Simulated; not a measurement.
A series of runs on BaZnPF (P4/nmm).

```
Ba Zn P F
1.0
     4.15634    0.00000    0.00000
     0.00000    4.15634    0.00000
     0.00000    0.00000    9.45743
Ba Zn P F
2 2 2 2
Direct
  0.50000 0.00000 0.33177
  0.00000 0.50000 0.66823
  0.50000 0.50000 0.00000
  0.00000 0.00000 0.00000
  0.00000 0.50000 0.14910
  0.50000 0.00000 0.85090
  0.50000 0.50000 0.50000
  0.00000 0.00000 0.50000
```

The cell and positions come from the Crystallography Open Database and are kept as given unless a step says otherwise. Spin-orbit coupling is left out unless a run names it.

Gaps on one mesh (4×4×2 mesh, 681 empty bands, screening to 150 eV, PAW set soft_1 files) as the start is changed. Program: an electronic-structure code.

```csv
run,exact-exchange fraction,start gap (eV),G0W0 gap (eV)
PBE,0,0.425,1.314
PBE with 10 % screened exact exchange,0.1,0.742,1.489
PBE with 15 % screened exact exchange,0.15,0.906,1.576
PBE with 60 % screened exact exchange,0.6,2.490,2.338
PBE with 90 % screened exact exchange,0.9,3.631,2.818
```

Q: Fit the last column against the exact-exchange fraction by a straight line and predict the withheld run, PBE with 5 % screened exact exchange (exact-exchange fraction = 0.05). How good is the prediction?

Least squares: the means are x = 0.35 and y = 1.907 eV; Σ(x − x̄)(y − ȳ) = 0.9871 and Σ(x − x̄)² = 0.59, so the slope is 1.673.

G0W0: 1.321 +1.6731 x eV, with an r.m.s. residual of 0.008 eV. It predicts 1.405 eV; the run gave 1.401 eV, a miss of −0.004 eV, 0 % of the range of the series. The prediction is good.

The start's gap rises by 3.57 eV per unit and the G0W0 gap by 1.67 eV, 47 % of it: G0W0 removes part of the dependence on its start, not all.

Limits: not at the basis limit; d shell near the gap, gap tends to lie low; no spin-orbit coupling; coarse k mesh.

Measured cost of this study's runs, whether or not they are used above (G0W0, BaZnPF, 8 atoms, k-mesh 4×4×2, cutoff 420 eV, 681 empty bands, screening cutoff 150 eV, contour deformation), all on 1 × NVIDIA H100 80GB HBM3 (shared by up to 6 runs) with 2 threads of AMD EPYC 7R13 (Zen 3), shared host:

| level | runs | wall time |
| --- | --- | --- |
| PBE | 1 | 37 s |
| PBE-type hybrid | 5 | 89 s to 2.8 min each |

[Paths, hosts, dates, memory and timing lines, banners, echoed tables and standing remarks are left out of the program output.]

[Logs are printed without paths, hosts, clocks, repeated set-up lines and the standing remarks that a program may print on its own settings, such as how far it seeks lower states.]

[Runs of the session that timed out or met a known fault of the program may be left out.]

[Cells called generated may have been cut or substituted from an entry of the Crystallography Open Database or the Materials Project.]

[Hosts, paths, dates, database ids (printed as entryN), source tags and the programs' standing remarks are cut or masked in the printed files.]
